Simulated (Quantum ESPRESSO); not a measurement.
# Bands by layer and vacuum level of monolayer T-ZrS2, strain -2 %, part 3 of 4

How far below the vacuum do the levels of monolayer T-ZrS2, strain -2 % lie, and where along the normal do they sit?

Quantum ESPRESSO 7.5; DFT, PBEsol, plane waves, ultrasoft GBRV pseudopotentials, scalar-relativistic.

So far, gap on the k-mesh (eV): step 2 (relaxing the atoms) 0.777; step 3 (self-consistent run) 0.787.

**5. Bands by layer**

The bands are solved at chosen points on the fixed potential, and their plane-wave coefficients give each state's share by layer.

The input, bands.in:

```
&control
  calculation = 'bands'
  prefix = 'pes'
  outdir = './tmp'
  pseudo_dir = './pp'
  verbosity = 'high'
/
&system
  ibrav = 0
  nat = 3
  ntyp = 2
  ecutwfc = 40.0
  ecutrho = 200.0
  occupations = 'smearing'
  nbnd = 20
  smearing = 'fd'
  degauss = 0.00147
/
&electrons
  conv_thr = 1.8e-08
  mixing_beta = 0.3
  electron_maxstep = 120
  mixing_mode = 'local-TF'
  diago_full_acc = .true.
/
ATOMIC_SPECIES
S 32.0600 s_pbesol_v1.4.uspp.F.UPF
Zr 91.2240 zr_pbesol_v1.uspp.F.UPF
CELL_PARAMETERS angstrom
 3.557399070 0.000000000 0.000000000
 -1.778699540 3.080796530 0.000000000
 0.000000000 0.000000000 17.915641600
ATOMIC_POSITIONS crystal
S 0.333333330 0.666666670 0.582451810
Zr 0.000000000 0.000000000 0.500000000
S 0.666666670 0.333333330 0.417548190
K_POINTS crystal
48
 0.33333333 0.33333333 0.00000000 1
 0.31666667 0.31666667 0.00000000 1
 0.30000000 0.30000000 0.00000000 1
 0.28333333 0.28333333 0.00000000 1
 0.26666667 0.26666667 0.00000000 1
 0.25000000 0.25000000 0.00000000 1
 ! [... 40 more points ...]
 0.36666667 0.26666667 0.00000000 1
 0.35000000 0.30000000 0.00000000 1
```

The run is started by

```bash
$ OMP_NUM_THREADS=1 mpirun -n 4 pw.x -nk 4 -in bands.in > bands.out
```

Log:

```text
[banner, memory and clock lines left out]
Program PWSCF v.7.5 starts

          URL

     Atomic positions and unit cell read from directory:
     ./tmp/pes.save/

     Message from routine setup:
     using ibrav=0 with symmetry is DISCOURAGED, use correct ibrav instead

     G-vector sticks info

     bravais-lattice index     =            0
     lattice parameter (alat)  =       6.7225  a.u.
     unit-cell volume          =    1325.0265 (a.u.)^3
     number of atoms/cell      =            3
     number of atomic types    =            2
     number of electrons       =        24.00
     number of Kohn-Sham states=           20
     kinetic-energy cutoff     =      40.0000  Ry
     charge density cutoff     =     200.0000  Ry
     Exchange-correlation= SLA  PW   PSX  PSC
                           (   1   4  10   8   0   0   0)

     celldm(1)=   6.722510  celldm(2)=   0.000000  celldm(3)=   0.000000
     celldm(4)=   0.000000  celldm(5)=   0.000000  celldm(6)=   0.000000

     crystal axes: (cart. coord. in units of alat)
               a(1) = (   1.000000   0.000000   0.000000 )
               a(2) = (  -0.500000   0.866025   0.000000 )
               a(3) = (   0.000000   0.000000   5.036163 )

     reciprocal axes: (cart. coord. in units 2 pi/alat)
               b(1) = (  1.000000  0.577351 -0.000000 )
               b(2) = (  0.000000  1.154701  0.000000 )
               b(3) = (  0.000000 -0.000000  0.198564 )

     PseudoPot. # 1 for S  read from file:
     ./pp/s_pbesol_v1.4.uspp.F.UPF
     Pseudo is Ultrasoft + core correction, Zval =  6.0
     Generated by new atomic code, or converted to UPF format
     Using radial grid of  907 points,  6 beta functions with:
                l(1) =   0
                l(2) =   0
                l(3) =   1
                l(4) =   1
                l(5) =   2
                l(6) =   2
     Q(r) pseudized with  8 coefficients,  rinner =    1.300   1.300   1.300
                                                       1.300   1.300

     PseudoPot. # 2 for Zr read from file:
     ./pp/zr_pbesol_v1.uspp.F.UPF
     Pseudo is Ultrasoft + core correction, Zval = 12.0
     Generated by new atomic code, or converted to UPF format
     Using radial grid of  887 points,  6 beta functions with:
                l(1) =   0
                l(2) =   0
                l(3) =   1
                l(4) =   1
                l(5) =   2
                l(6) =   2
     Q(r) pseudized with  6 coefficients,  rinner =    1.200   1.200   1.200
                                                       1.200   1.200

     atomic species   valence    mass     pseudopotential
     S                 6.00    32.06000     S ( 1.00)
     Zr               12.00    91.22400     Zr( 1.00)

     12 Sym. Ops., with inversion, found

                                    s                        frac. trans.

      isym =  1     identity

 cryst.   s( 1) = (     1          0          0      )
                  (     0          1          0      )
                  (     0          0          1      )

 cart.    s( 1) = (  1.0000000 -0.0000000  0.0000000 )
                  (  0.0000000  1.0000000  0.0000000 )
                  (  0.0000000  0.0000000  1.0000000 )

      isym =  2     180 deg rotation - cart. axis [1,0,0]

 cryst.   s( 2) = (     1          0          0      )
                  (    -1         -1          0      )
                  (     0          0         -1      )

 cart.    s( 2) = (  1.0000000  0.0000000  0.0000000 )
                  (  0.0000000 -1.0000000  0.0000000 )
                  (  0.0000000  0.0000000 -1.0000000 )

      isym =  3     120 deg rotation - cryst. axis [0,0,1]

 cryst.   s( 3) = (     0          1          0      )
                  (    -1         -1          0      )
                  (     0          0          1      )

 cart.    s( 3) = ( -0.5000000 -0.8660258  0.0000000 )
                  (  0.8660250 -0.5000000  0.0000000 )
                  (  0.0000000  0.0000000  1.0000000 )

      isym =  4     120 deg rotation - cryst. axis [0,0,-1]

 cryst.   s( 4) = (    -1         -1          0      )
                  (     1          0          0      )
                  (     0          0          1      )

 cart.    s( 4) = ( -0.5000000  0.8660258  0.0000000 )
                  ( -0.8660250 -0.5000000  0.0000000 )
                  (  0.0000000  0.0000000  1.0000000 )

      isym =  5     180 deg rotation - cryst. axis [0,1,0]

 cryst.   s( 5) = (    -1         -1          0      )
[...]
cart.    s( 5) = ( -0.5000000 -0.8660258  0.0000000 )
[...]
isym =  6     180 deg rotation - cryst. axis [1,1,0]

 cryst.   s( 6) = (     0          1          0      )
[...]
cart.    s( 6) = ( -0.5000000  0.8660258  0.0000000 )
[...]
isym =  7     inversion

 cryst.   s( 7) = (    -1          0          0      )
[...]
cart.    s( 7) = ( -1.0000000  0.0000000  0.0000000 )
[...]
isym =  8     inv. 180 deg rotation - cart. axis [1,0,0]

 cryst.   s( 8) = (    -1          0          0      )
[...]
cart.    s( 8) = ( -1.0000000 -0.0000000  0.0000000 )
[...]
isym =  9     inv. 120 deg rotation - cryst. axis [0,0,1]

 cryst.   s( 9) = (     0         -1          0      )
[...]
cart.    s( 9) = (  0.5000000  0.8660258  0.0000000 )
[...]
isym = 10     inv. 120 deg rotation - cryst. axis [0,0,-1]

 cryst.   s(10) = (     1          1          0      )
[...]
cart.    s(10) = (  0.5000000 -0.8660258  0.0000000 )
[...]
isym = 11     inv. 180 deg rotation - cryst. axis [0,1,0]

 cryst.   s(11) = (     1          1          0      )
                  (     0         -1          0      )
                  (     0          0          1      )

 cart.    s(11) = (  0.5000000  0.8660258  0.0000000 )
                  (  0.8660250 -0.5000000  0.0000000 )
                  (  0.0000000  0.0000000  1.0000000 )

      isym = 12     inv. 180 deg rotation - cryst. axis [1,1,0]

 cryst.   s(12) = (     0         -1          0      )
                  (    -1          0          0      )
                  (     0          0          1      )

 cart.    s(12) = (  0.5000000 -0.8660258  0.0000000 )
                  ( -0.8660250 -0.5000000  0.0000000 )
                  (  0.0000000  0.0000000  1.0000000 )

   Cartesian axes

     site n.     atom                  positions (alat units)
         1        S      tau(   1) = (  -0.0000000   0.5773500   2.9333223  )
[...]
k(    7) = (   0.2333333   0.4041454   0.0000000), wk =   0.0416667
        k(    8) = (   0.2166667   0.3752779   0.0000000), wk =   0.0416667
        k(    9) = (   0.2000000   0.3464103   0.0000000), wk =   0.0416667
        k(   10) = (   0.1833333   0.3175428   0.0000000), wk =   0.0416667
        k(   11) = (   0.1666667   0.2886753   0.0000000), wk =   0.0416667
        k(   12) = (   0.1500000   0.2598077   0.0000000), wk =   0.0416667
        k(   13) = (   0.1333333   0.2309402   0.0000000), wk =   0.0416667
        k(   14) = (   0.1166667   0.2020727   0.0000000), wk =   0.0416667
        k(   15) = (   0.1000000   0.1732052   0.0000000), wk =   0.0416667
        k(   16) = (   0.0833333   0.1443376   0.0000000), wk =   0.0416667
[...]
cryst. coord.
[...]
k(   41) = (   0.4666667   0.0666667   0.0000000), wk =   0.0416667
        k(   42) = (   0.4500000   0.1000000   0.0000000), wk =   0.0416667
        k(   43) = (   0.4333333   0.1333333   0.0000000), wk =   0.0416667
        k(   44) = (   0.4166667   0.1666667   0.0000000), wk =   0.0416667
        k(   45) = (   0.4000000   0.2000000   0.0000000), wk =   0.0416667
        k(   46) = (   0.3833333   0.2333333   0.0000000), wk =   0.0416667
        k(   47) = (   0.3666667   0.2666667   0.0000000), wk =   0.0416667
        k(   48) = (   0.3500000   0.3000000   0.0000000), wk =   0.0416667

     Dense  grid:    63189 G-vectors     FFT dimensions: (  32,  32, 160)

     Smooth grid:    45335 G-vectors     FFT dimensions: (  27,  27, 144)

     Dynamical RAM for                 wfc:       1.73 MB

     Dynamical RAM for     wfc (w. buffer):       1.73 MB

     Dynamical RAM for           str. fact:       1.93 MB

     Dynamical RAM for           local pot:       0.00 MB

     Dynamical RAM for          nlocal pot:       4.66 MB

     Dynamical RAM for                qrad:       2.27 MB

     Dynamical RAM for          rho,v,vnew:       6.64 MB

     Dynamical RAM for           G-vectors:       3.96 MB

     Dynamical RAM for          h,s,v(r/c):       0.07 MB

     Dynamical RAM for          <psi|beta>:       0.02 MB

     Dynamical RAM for                 psi:       3.46 MB

     Dynamical RAM for                hpsi:       3.46 MB

     Dynamical RAM for                spsi:       3.46 MB

     Dynamical RAM for      wfcinit/wfcrot:       3.46 MB

     Dynamical RAM for           addusdens:      46.04 MB

     The potential is recalculated from file :
     ./tmp/pes.save/charge-density

     negative rho (up, down):  6.239E-02 0.000E+00
     Starting wfcs are   21 randomized atomic wfcs

     Band Structure Calculation
     Davidson diagonalization with overlap

     Computing kpt #:     1  of    12 on this pool

     Computing kpt #:     2  of    12 on this pool

     Computing kpt #:     3  of    12 on this pool

     Computing kpt #:     4  of    12 on this pool

     Computing kpt #:     5  of    12 on this pool

     Computing kpt #:     6  of    12 on this pool

     Computing kpt #:     7  of    12 on this pool

     Computing kpt #:     8  of    12 on this pool

     Computing kpt #:     9  of    12 on this pool

     Computing kpt #:    10  of    12 on this pool

     Computing kpt #:    11  of    12 on this pool

     Computing kpt #:    12  of    12 on this pool

     ethr =  7.50E-11,  avg # of iterations = 62.4

     End of band structure calculation

          k = 0.3333 0.5774 0.0000 (  5643 PWs)   bands (ev):

   -50.2801 -28.5089 -28.5089 -28.3655 -13.0453 -13.0453  -5.2003  -5.2003
    -5.0145  -3.7222  -3.7222  -3.4445   0.8826   1.4825   1.4825   3.8327
     3.8327   6.8355   7.4198   7.5377

          k = 0.3167 0.5485 0.0000 (  5649 PWs)   bands (ev):

   -50.2802 -28.5265 -28.4894 -28.3659 -13.0804 -13.0164  -5.3009  -5.1951
    -4.8935  -3.7798  -3.7063  -3.4053   0.8452   1.3823   1.6219   3.6361
     4.0460   6.8267   7.2165   7.3789

          k = 0.3000 0.5196 0.0000 (  5655 PWs)   bands (ev):

   -50.2806 -28.5402 -28.4696 -28.3669 -13.1129 -13.0039  -5.4192  -5.1817
    -4.7149  -3.8613  -3.7157  -3.3186   0.7751   1.2796   1.7947   3.4612
     4.2646   6.7972   6.9813   7.1715

          k = 0.2833 0.4907 0.0000 (  5663 PWs)   bands (ev):

   -50.2813 -28.5494 -28.4497 -28.3688 -13.1419 -13.0105  -5.4970  -5.1659
    -4.5383  -3.9304  -3.7527  -3.2102   0.7028   1.1768   1.9546   3.3193
     4.4608   6.7283   6.7669   6.9867

          k = 0.2667 0.4619 0.0000 (  5659 PWs)   bands (ev):

   -50.2824 -28.5535 -28.4303 -28.3714 -13.1666 -13.0378  -5.5271  -5.1543
    -4.3766  -3.9692  -3.8147  -3.0887   0.6344   1.0756   2.0787   3.2141
     4.5980   6.5944   6.6005   6.8788

          k = 0.2500 0.4330 0.0000 (  5655 PWs)   bands (ev):

   -50.2838 -28.5523 -28.4117 -28.3746 -13.1866 -13.0862  -5.5080  -5.1517
    -4.2473  -3.9673  -3.8874  -2.9581   0.5684   0.9773   2.1610   3.1356
     4.6358   6.4496   6.4826   6.8245

          k = 0.2333 0.4041 0.0000 (  5643 PWs)   bands (ev):

   -50.2855 -28.5457 -28.3959 -28.3765 -13.2015 -13.1547  -5.4407  -5.1585
    -4.2001  -3.9216  -3.9212  -2.8222   0.5036   0.8832   2.2083   3.0647
     4.5544   6.2829   6.4186   6.8094

          k = 0.2167 0.3753 0.0000 (  5637 PWs)   bands (ev):

   -50.2875 -28.5338 -28.3911 -28.3691 -13.2411 -13.2115  -5.3288  -5.1703
    -4.2744  -3.8753  -3.8329  -2.6852   0.4415   0.7951   2.2256   2.9927
     4.3728   6.0788   6.3417   6.8312

          k = 0.2000 0.3464 0.0000 (  5653 PWs)   bands (ev):

[...]
4.1298   5.8446   6.1985   6.7416

          k = 0.1833 0.3175 0.0000 (  5645 PWs)   bands (ev):

[...]
3.8607   5.6005   5.9948   6.5338

          k = 0.1667 0.2887 0.0000 (  5661 PWs)   bands (ev):

[...]
3.5927   5.3607   5.7631   6.3073

          k = 0.1500 0.2598 0.0000 (  5653 PWs)   bands (ev):

[...]
3.3487   5.1322   5.5276   6.0802

          k = 0.1333 0.2309 0.0000 (  5649 PWs)   bands (ev):

[...]
3.1498   4.9179   5.3012   5.8569

          k = 0.1167 0.2021 0.0000 (  5647 PWs)   bands (ev):

[...]
3.1996   4.7186   5.0900   5.6383

          k = 0.1000 0.1732 0.0000 (  5663 PWs)   bands (ev):

[...]
3.2964   4.5335   4.8973   5.4259

          k = 0.0833 0.1443 0.0000 (  5663 PWs)   bands (ev):

[...]
3.3868   4.3616   4.7247   5.2245

[...]
k = 0.4667 0.3464 0.0000 (  5682 PWs)   bands (ev):

[...]
4.7260   4.9317   5.7084   6.9478

          k = 0.4500 0.3753 0.0000 (  5674 PWs)   bands (ev):

[...]
4.8897   4.9790   5.8659   7.1750

          k = 0.4333 0.4041 0.0000 (  5660 PWs)   bands (ev):

[...]
4.8201   5.2757   6.0718   7.4423

          k = 0.4167 0.4330 0.0000 (  5668 PWs)   bands (ev):

[...]
4.7194   5.6071   6.3032   7.4419

          k = 0.4000 0.4619 0.0000 (  5666 PWs)   bands (ev):

   -50.2815 -28.5774 -28.4186 -28.3692 -13.2505 -12.9026  -5.8154  -5.0765
    -4.2155  -3.9151  -3.8089  -3.1384   0.2337   1.7751   1.8215   3.4183
     4.5868   5.9647   6.5246   7.4193

          k = 0.3833 0.4907 0.0000 (  5653 PWs)   bands (ev):

   -50.2809 -28.5623 -28.4421 -28.3678 -13.1936 -12.9362  -5.6592  -5.1314
    -4.4123  -3.8504  -3.8370  -3.2193   0.4566   1.6668   1.7249   3.4284
     4.4247   6.3404   6.6924   7.4606

          k = 0.3667 0.5196 0.0000 (  5647 PWs)   bands (ev):

   -50.2805 -28.5456 -28.4657 -28.3666 -13.1379 -12.9721  -5.4904  -5.1703
    -4.6534  -3.8018  -3.7862  -3.3132   0.6633   1.5306   1.6585   3.5070
     4.2388   6.7260   6.7860   7.5437

          k = 0.3500 0.5485 0.0000 (  5661 PWs)   bands (ev):

   -50.2802 -28.5278 -28.4883 -28.3658 -13.0871 -13.0088  -5.3176  -5.1929
    -4.8787  -3.7573  -3.7324  -3.4024   0.8238   1.4496   1.5763   3.6467
     4.0378   6.8254   7.1107   7.5924

     XML data file, pseudopotentials, collected wavefunctions

                                        0.00s GPU  (     769 calls)
```

It took 28 s on 4 MPI ranks of Intel Xeon at 2.70GHz, shared host; 1.8 min of CPU time.

A(k,E), total over k along the path and E. Zero: valence-band maximum.

Ten even steps from '_' (0.02 eV⁻¹) to '@' (3.27 eV⁻¹), each cell a mean:
```
__..::--======****++==......--======--..____________....____
____..::----......____________......____..::======--..______
::==--::::::----..________________..::++****======++##**==::
##++--....____..----..______..::==****--..__________..::++##
====++**++====--::--==========++==::__________________..--==
____..::--==++++**######****##==::..________________::--..__
__________________....--==--::::------::....____..--::______
________________________..__________....::--------__________
____________________..==**==..______________________________
__________..::----==**++--++**++==--::..____________________
______::----::::++##**==--==++**==++**##**++======....______
--====--....--====::..........::--......::======++##++====--
@@%%##**####++==::..__......__..--==::..::::::..::--**##%%@@
::--**##**==--======++######++====++########%%%%%%##****--::
**++------++##**====--::..::--======++++==============--++**
####******++========::......::--========::..______....==**##
__......__________..::------::..______..----::..::------..__
____________________________________________::--::..________
____________________________________________________________
____________________________________________________________
____________________________________________________________
____________________________________________________________
```
Columns: k along the path (Å⁻¹) from 0 to 2.79; rows upwards: E (eV) from -7.32 to 4.86.

A(k,E), top over k along the path and E. Zero: valence-band maximum.

Ten even steps from '_' (0.00 eV⁻¹) to '@' (0.97 eV⁻¹), each cell a mean:
```
____..::------++++====......--==------______________________
________......__________________....________________________
....______......____________________..::::..________..::....
--::::..______..::::..______....--==--..________________::--
....::------::::..::------------::..____________________....
______....::----======--::----::..__________________....____
______________________..........::::::::..______..::..______
________________________..____________..::::::::::__________
____________________..++%%**::______________________________
__________..::--==++%%##==**%%**++==::....__________________
______::====----**%%##==--==**##++**%%@@##++++++==....______
--==++--::::==++++::..........::--......--======++##++====--
@@%%****##%%**==::..__________..--==::..::::::..::--**%%%%@@
::--**##**==--====--==++++++==----++##########%%####****--::
**++--::--++##++==----......::----==++++++============--++**
##********++----==--::......::----==--==::..______....--**##
__......__________....::::::::..______..----::....::----..__
____________________________________________::::::..________
____________________________________________________________
____________________________________________________________
____________________________________________________________
____________________________________________________________
```
Columns: k along the path (Å⁻¹) from 0 to 2.79; rows upwards: E (eV) from -7.32 to 4.86.

[end of part 3 of 4]

[Logs are printed without paths, hosts, clocks, repeated set-up lines and the standing remarks that a program may print on its own settings, such as how far it seeks lower states.]

[Hosts, paths, dates, database ids (printed as entryN), source tags and the programs' standing remarks are cut or masked in the printed files.]

[Maps of the electrostatic potential energy from the unnamed code leave out the sawtooth potential of an applied field or a dipole correction, so their vacuum need not be flat; work functions include it.]
